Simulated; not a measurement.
# Charge state 0 of V_F-H in LiTaF6 (R-3), part 2 of 2

Aim: the structure, spin and electronic states of V_F-H in LiTaF6 (R-3) with charge 0. The model is a cell of 64 host atoms with 1 F taken out and 1 H put in.

Plane-wave PAW DFT, PBEsol; relaxation and single points of a defect supercell.

So far. Step 2 (Relaxing the atoms, PBEsol): Neighbours of the added atoms: H64: F45 2.08, Ta57 2.14, F27 2.45 Å.

### 3. Levels and charges at this geometry

Level of this step: plane-wave PAW DFT, PBEsol; single point of a neutral defect supercell on the structure relaxed with PBEsol.

The relaxed structure is kept and the sampling changed to a 2×2×2 shifted mesh. This run also reports how far each state near the gap is spread, and the spin density at the nuclei.

The sampling is now a 2×2×2 shifted mesh.

q0_M2.point/input.yaml reads:

```yaml
crystal:
  checkpoint: "../q0_M2.relax.run"
  host: checkpoint
basis:
  ecutwfc: 420
  xc_grid: 2
hamiltonian:
  xc: pbesol
kpoints:
  mp_grid: { grid: [2, 2, 2], shift: [0.5, 0.5, 0.5] }
magnetization:
  spin_polarized: true
  initial_magnetization: 2
  spin_locking: { lock_magnetization: hard }
scf:
  occupations: { method: fermi_dirac, width: 0.01 }
  max_iter: 80
output:
  forces: true
  eigenvalues: true
  charged_corrections:
    epsilon: 2.05
    static_epsilon: 6.02
    defect_position: [0.377305, 0.569513, 0.675165]
  eigenstates: { localisation: true }
  populations: true
  efg: {}
  band_densities: [{ bands: [v1, v1] }, { bands: [c1, c1] }]
  write_density: true
  write_potential: true
  volumetric_format: npy
checkpoint:
  read: "../q0_M2.relax.run"
  write: "../q0_M2.point.run"
  compress: false
  write_wavefunctions: false
  write_every: 100000
```

Started as:

```sh
dft run input.yaml --threads 4 --pin off --max-ram 6594MiB --backend cpu --events-out ev --progress --plain --runs-dir out
```

Numbers of over 12 decimals in the logs are rounded to 6 here.

Log:

```text
[...]
crystal.checkpoint: the structure is that of <dir>, a `relax` run, at its step 15: its result, under pbesol at a charge of 0 e; 64 atoms read, 0 with a starting moment; crystal.structure_sha256 for this input is
Ta: output.efg is read without spin–orbit coupling, which moves field gradients at and beside such atoms by some per cent and up to a factor of two; PAW files take it under magnetization.noncollinear and magnetization.spin_orbit
[...]
Crystal: 64 atoms, lattice volume = 974.976 Å³
Basis set: ecut = 420 eV, 19063 PW (Γ), exchange–correlation on 150×150×150 points (8 copies of the dense FFT grid, shifted against one another)
Bands: 294, of which v1, the nominal top of the filled ones, is band 229 counted from 1 (228 counted from 0)
Symmetry: 1 space group operations
[...]
k-points: 4 of 8 (time reversal used)
[...]
Starting moments: Σ|m| = 2 μB on 64 of 64 sites; this step starts from the density that it was given
[...]
SCF iter   7: F=-117780.634866 eV  HF=-117780.634866 eV  |F-HF|=1.67e-8  |Δ(HF+E_count)|=   8.18e-8  Δρ=7.84e-7 (↑7.45e-7 ↓7.84e-7)  dr2=2.02e-8  dr2_m=1.25e-9  M=2.000 μB ∫|m|=2.035 μB  ethr=2.18e-11  ⟨swp⟩=7.8  Hψ=13939  notcnv=0
SCF 1 converged in 7 iterations: F = -117780.634866 eV  dr2 = 2.02e-8
[...]
SCF converged after 7 iterations
Stability checked in part: among states of this total moment the steps that led to this state did not find it unstable. No probe was made; neither looks for a lower state of another moment (fixed_total_moment; see scf.lower_state_search)
Magnetization: 2.0000 μB (230.0000 up, 228.0000 down)
Absolute magnetization: 2.0375 μB (∫|ρ↑−ρ↓|, with the PAW one-centre terms)
[...]
Per-site moments (μB) at R_I (Å): [(-6.942278200800625e-7, 0.835199), (2.7560465677303905e-5, 0.783699), (-3.287395565318506e-5, 0.785719), [... 61 left out ...]
Free energy (F): -117780.634866 eV
[...]
Internal energy: -117780.634865 eV  (E = F + TS)
E sigma→0 (E₀):  -117780.634865 eV
Entropy (-TS):   -0.000001 eV (-0.000 meV/atom)
Fermi energy:    4.130416 (↑ 5.180818, ↓ 1.308737) eV
[...]
--- Forces (eV/Å), atoms counted from 1 ---
  atom   1  Li     0.00080223    -0.00012533    -0.00346911
  atom   2  Ta     0.00681891     0.00079323    -0.00947501
  [... 10 atoms left out ...]
  atom  13  F      0.00369841    -0.02174840    -0.02718408
  [... 5 atoms left out ...]
  atom  19  F     -0.01441012     0.01278473    -0.01967598
  [... 5 atoms left out ...]
  atom  25  Li    -0.00066697     0.00398738    -0.00405241
  [... 1 atom left out ...]
  atom  27  F      0.00485042    -0.01101050     0.01794849
  [... 2 atoms left out ...]
  atom  30  F     -0.00516733    -0.00042569     0.00624484
  atom  31  F     -0.00167363     0.00009791     0.00206990
  [... 13 atoms left out ...]
  atom  45  F      0.00979798     0.00132979     0.00686191
  [... 9 atoms left out ...]
  atom  55  F      0.00849533     0.02394004     0.01101345
  [... 1 atom left out ...]
  atom  57  Ta     0.00277130    -0.04094454     0.04612788
  [... 6 atoms left out ...]
  atom  64  H     -0.01024979    -0.00109981     0.00378474
  max |Σ_I F_I| component: 2.62e-5 eV/Å
--- PAW observables at the nuclei: V_zz in 10²¹ V/m², potentials from the cell's mean, atoms counted from 1 ---
  [... 24 lines on atoms farther from the defect left out ...]
  atom  13  F  V_zz =    +5.455679   η = 0.5455   by run symmetry: allowed
            electrostatic potential = -733.346621 V   contact ρ = 3110.024654 e/Å³   contact ρ_s (e/Å³): all electrons +0.075458, valence +0.089214
  [... 10 lines on atoms farther from the defect left out ...]
  atom  19  F  V_zz =    +7.098493   η = 0.6619   by run symmetry: allowed
[...]
atom  25  Li V_zz =    +0.066776   η = 0.5608   by run symmetry: allowed
[...]
atom  27  F  V_zz =    +5.686844   η = 0.0993   by run symmetry: allowed
[...]
atom  30  F  V_zz =    +5.641284   η = 0.0146   by run symmetry: allowed
[...]
atom  31  F  V_zz =    +5.354844   η = 0.0658   by run symmetry: allowed
[...]
atom  45  F  V_zz =    +6.029266   η = 0.3554   by run symmetry: allowed
[...]
atom  55  F  V_zz =    +6.185559   η = 0.2885   by run symmetry: allowed
[...]
atom  57  Ta V_zz =   +25.920716   η = 0.8696   by run symmetry: allowed
[...]
atom  64  H  V_zz =    +0.383422   η = 0.2384   by run symmetry: allowed
[...]
--- Band table (eV; the first three rows and the last of 8) ---
[...]
[... further k-points left out ...]
--- Löwdin populations: 64 sites ---
  site symbol       q [e]    m [muB]
     0     Li      2.2411     0.0000
     1     Ta     10.9218     0.0002
  [... 10 atoms left out ...]
    12      F      7.4308     0.0038
  [... 5 atoms left out ...]
    18      F      7.5033     0.0335
  [... 5 atoms left out ...]
    24     Li      2.2288     0.0087
  [... 1 atom left out ...]
    26      F      7.4642     0.0092
  [... 2 atoms left out ...]
    29      F      7.4577     0.0006
    30      F      7.4474     0.0008
  [... 13 atoms left out ...]
    44      F      7.4872     0.1136
  [... 9 atoms left out ...]
    54      F      7.4411     0.0208
  [... 1 atom left out ...]
    56     Ta     11.3099     0.9393
  [... 6 atoms left out ...]
    63      H      0.9112     0.7228
  spilling = 0.003857 (of n_electrons = 458.000000)
--- Band densities, each state counted as filled ---
  window                                       electrons  max residual (eV)  cut levels
  bands: [v1, v1]                    1.000000 + 1.000000             6.1e-5           0
  bands: [c1, c1]                    1.000000 + 1.000000             2.2e-5           0
```

Wall time 2.5 min (4 threads of Arm Neoverse V2, shared host); peak memory 5.4 GiB; 10 min of CPU time.

In the SCF lines HF is the Harris–Foulkes energy and dr2 the Hartree energy of the density residual, in eV; the loop may stop once dr2 is under the threshold and the program's other checks hold. Hψ counts applications of the Hamiltonian.

Under PBEsol at a 2×2×2 shifted mesh the largest force component on this structure is 0.05 eV/Å.

From eigenstates.tsv, first k-point; energies on the run's zero. The participation number counts the atoms that a state is spread over, of 64; bands count from 0.

```tsv
spin	band	energy (eV)	occupation	participation	largest share on	share
down	222	-1.088	1.00	4.6	F45	0.45
down	223	-1.058	1.00	16.2	F14	0.07
down	224	-1.035	1.00	16.4	F44	0.07
down	225	-0.924	1.00	3.5	F45	0.43
down	226	-0.706	1.00	4.6	F19	0.36
down	227	-0.582	1.00	2.1	F19	0.64
down	228	3.199	0.00	2.3	H64	0.65
down	229	5.302	0.00	8.6	Ta41	0.25
down	230	5.311	0.00	7.5	Ta41	0.27
down	231	5.340	0.00	12.3	Ta41	0.20
down	232	5.351	0.00	12.5	Ta2	0.17
up	224	-1.036	1.00	16.5	F21	0.07
up	225	-0.992	1.00	4.0	F45	0.41
up	226	-0.771	1.00	4.1	F19	0.45
up	227	-0.684	1.00	2.7	F19	0.57
up	228	0.371	1.00	2.8	H64	0.55
up	229	5.058	1.00	2.7	Ta57	0.59
up	230	5.298	0.00	8.5	Ta41	0.25
up	231	5.308	0.00	7.4	Ta41	0.28
up	232	5.335	0.00	12.6	Ta2	0.17
up	233	5.347	0.00	12.3	Ta41	0.20
up	234	5.370	0.00	10.8	Ta18	0.23
```

Under PBEsol at the first k-point of a 2×2×2 shifted mesh, the highest filled state is spin up, spread over 3 of 64 atoms, and the lowest empty one, 1.86 eV below it, is spin down, spread over 2 of 64 atoms.

Löwdin populations of the atoms near the centre, and their excess over far atoms of the same element, which can also hold differences between inequivalent host sites (the log counts sites from 0):

```tsv
atom	distance from the centre (Å)	electrons	excess
H64	0.95	0.911	-
Ta57	2.21	11.310	0.388
F13	2.28	7.431	-0.002
Li25	2.37	2.229	-0.012
F27	2.51	7.464	0.031
F31	2.70	7.447	0.014
F45	2.82	7.487	0.054
F55	2.83	7.441	0.008
```

The largest moments in the atoms' spheres: H64 0.60, Ta57 0.32, F45 0.12, F35 0.05, F19 0.03, F55 0.02 μB.

Isotropic hyperfine couplings from the contact spin densities (Fermi contact term with core polarisation, no dipolar part), the largest:

```tsv
atom	isotope	distance from the centre (Å)	contact spin density (e/Å³)	A (MHz)
H64	1H	0.95	1.87	619.6
Ta57	181Ta	2.21	8.44	338.8
F45	19F	2.82	0.288	89.8
F35	19F	4.13	0.217	67.6
F55	19F	2.83	0.153	47.6
F27	19F	2.51	0.118	36.8
F19	19F	3.07	0.0765	23.9
F13	19F	2.28	0.0755	23.5
F43	19F	3.26	0.0464	14.5
F30	19F	3.01	0.0271	8.4
```

Spin density in the ac plane at fractional y = 0.570, through the centre, with atoms of F and H within 0.45 Å of it.

Ten even steps from '0' (0.00 e/Å³) to '9' (0.34 e/Å³), each cell a mean:
```
0000000000000000000000000000000
0000000000000000000000000000000
0000000000000000000000000000000
0000000000000000000000000000000
0000000000000000000000000000000
0000000000000000000000000000000
0000000000012321000000000000000
0000000000013674100000000000000
0000000000012586200000000000000
0000000000012333210000000000000
0000000000013432100000000000000
0000000000014993000000000000000
0000000000001496100000000000000
0000000000000011000000000000000
0000000000000000000000000000000
0000000000000000000000000000000
0000000000000000000000000000000
0000000000000000000000000000000
0000000000000000000000000000000
0000000000000000000000000000000
0000000000000000000000000000000
0000000000000000000000000000000
0000000000000000000000000000000
0000000000000000000000000000000
```
Columns run along a (11.1 Å), rows up along c (11.1 Å). Atoms in or near the plane, at fractional coordinates: F at (0.37, 0.39), F at (0.38, 0.12), F at (0.87, 0.39), F at (0.87, 0.13), F at (0.88, 0.63), H at (0.48, 0.68).

Valence density in the ac plane at fractional y = 0.570, through the centre, with atoms of F and H within 0.45 Å of it. It is the smooth field of the valence electrons, not physical close to the nuclei.

Values in e/Å³, 13 rows by 16 columns, each cell a mean:
```
1.6 1.0 0.7 0.1 0.1 0.6 1.0 2.1 1.5 0.8 0.5 0.1 0.1 0.8 1.5 1.9
0.3 0.7 1.4 0.3 0.1 0.6 2.1 0.8 0.5 1.1 2.2 0.4 0.0 0.5 2.1 0.8
0.1 0.1 0.1 0.1 0.0 0.0 0.2 0.2 0.1 0.1 0.3 0.2 0.0 0.0 0.1 0.1
0.0 0.0 0.0 0.0 0.0 0.0 0.1 0.1 0.0 0.0 0.0 0.0 0.1 0.4 0.4 0.1
0.0 0.0 0.0 0.0 0.0 0.0 0.1 0.3 0.1 0.0 0.0 0.0 0.1 0.9 3.4 0.8
0.2 0.0 0.0 0.0 0.0 0.1 0.2 0.2 0.1 0.1 0.0 0.0 0.0 0.1 1.0 0.9
1.2 0.3 0.1 0.0 0.1 0.4 0.5 1.3 0.7 0.8 0.4 0.0 0.1 0.4 0.7 2.1
1.0 1.3 1.7 0.2 0.1 1.9 3.4 0.9 0.8 1.4 2.1 0.3 0.1 1.1 2.9 1.1
0.1 0.3 1.0 0.3 0.0 0.3 1.4 0.5 0.1 0.2 0.4 0.2 0.0 0.1 0.8 0.5
0.0 0.0 0.0 0.0 0.0 0.1 0.1 0.1 0.0 0.0 0.0 0.0 0.1 0.1 0.1 0.0
0.0 0.0 0.0 0.0 0.1 0.8 1.4 0.2 0.0 0.0 0.0 0.0 0.1 1.5 2.2 0.2
0.1 0.0 0.0 0.0 0.0 0.6 3.1 1.0 0.1 0.0 0.0 0.0 0.0 0.6 2.7 0.8
0.5 0.1 0.0 0.0 0.0 0.1 0.7 1.3 0.3 0.1 0.0 0.0 0.0 0.1 0.7 1.6
```
Columns run along a (11.1 Å), rows up along c (11.1 Å). Atoms in or near the plane, at fractional coordinates: F at (0.37, 0.39), F at (0.38, 0.12), F at (0.87, 0.39), F at (0.87, 0.13), F at (0.88, 0.63), H at (0.48, 0.68).

Electrostatic potential energy in the ac plane at fractional y = 0.570, through the centre, with atoms of F and H within 0.45 Å of it. With pseudopotentials it is smooth inside the atoms' cores, unlike the true potential.

Values in eV, 13 rows by 16 columns, each cell a mean:
```
-25  -7   1   8   8   2 -12 -28 -24  -5   3   8   8  -1 -15 -26
 -6  -4  -9   7   8   2 -19  -6 -10  -8 -18   5   8   3 -16  -4
  6   6   7   8   8   7   6   6   5   6   6   8   8   8   8   7
  8   8   8   8   8   7   5   5   7   8   8   8   8   6   5   8
  8   8   9   9   8   7   4  -1   5   8   8   8   8  -2 -26   0
  2   7   9   9   8   6   1  -1   3   7   8   8   7   4 -11 -11
-20   1   7   9   8   4  -5 -20 -12  -2   5   9   8   3 -12 -30
-18 -12 -12   7   8 -12 -23 -12 -17 -13 -17   7   8  -4 -25 -15
  3   3  -3   6   8   6  -5   3   2   3   5   7   8   7  -1   3
  8   8   8   8   8   8   8   9   8   8   8   8   8   8   8   8
  8   8   8   8   8   1  -6   7   9   9   9   9   8  -7 -12   7
  6   8   8   8   7   1 -24  -4   7   8   9   8   7   0 -21  -3
 -9   5   8   8   7   3 -12 -19  -4   6   8   8   8   3 -14 -24
```
Columns run along a (11.1 Å; values clipped at the 3rd and 97th percentile), rows up along c (11.1 Å). Atoms in or near the plane, at fractional coordinates: F at (0.37, 0.39), F at (0.38, 0.12), F at (0.87, 0.39), F at (0.87, 0.13), F at (0.88, 0.63), H at (0.48, 0.68).

### 4. Outcome

| Item | Value |
| --- | --- |
| charge | 0 |
| total moment | 2.00 μB, locked in the input |
| energy over the lowest state of this charge, uncorrected | 3.53 eV |
| energy gained in the first finished relaxation of this state as set up | 1.76 eV, from the start as set up |
| largest displacement from the places given at the start | 0.91 Å |
| atoms nearest to the centre | H 0.95, Ta 2.21, F 2.28, Li 2.37, F 2.51, F 2.70 Å |
| highest filled state at the first k-point | spin up, spread over 3 of 64 atoms |
| lowest empty state at the first k-point | 1.86 eV below it, spin down, spread over 2 of 64 atoms |
| largest contact hyperfine coupling | 620 MHz (1H, H64) |

What this shows: At charge 0 the cell relaxes by 1.76 eV from its start (a figure that depends in part on that start) in its first finished relaxation; after the last one (PBEsol) atoms stand up to 0.91 Å from the places given at the start; at the first k-point the highest filled state is spread over 3 of 64 atoms and the lowest empty one lies 1.86 eV below it. Another run of this charge, with another spin or start, lies 3.53 eV lower under PBEsol at a 2×2×2 shifted mesh, so this is not the ground state. The energy fell by 1.764 eV from the randomly displaced start; against the sites as typed, H64 ends farthest off, by 0.91 Å, once the mean shift is taken out. Limits: PBEsol makes the gap too small and tends to spread out bound carriers; spin–orbit coupling, which can matter with heavy atoms, is left out.

[Logs are printed without paths, hosts, clocks, repeated set-up lines and the standing remarks that a program may print on its own settings, such as how far it seeks lower states.]

[Hosts, paths, dates, database ids (printed as entryN), source tags and the programs' standing remarks are cut or masked in the printed files.]

[A defect's name tells the site on which it was built; relaxed atoms can leave that site.]

[For some hosts the program warned that the k-mesh of the response run may be too coarse for force constants and the static dielectric constant; such warnings are not shown here.]
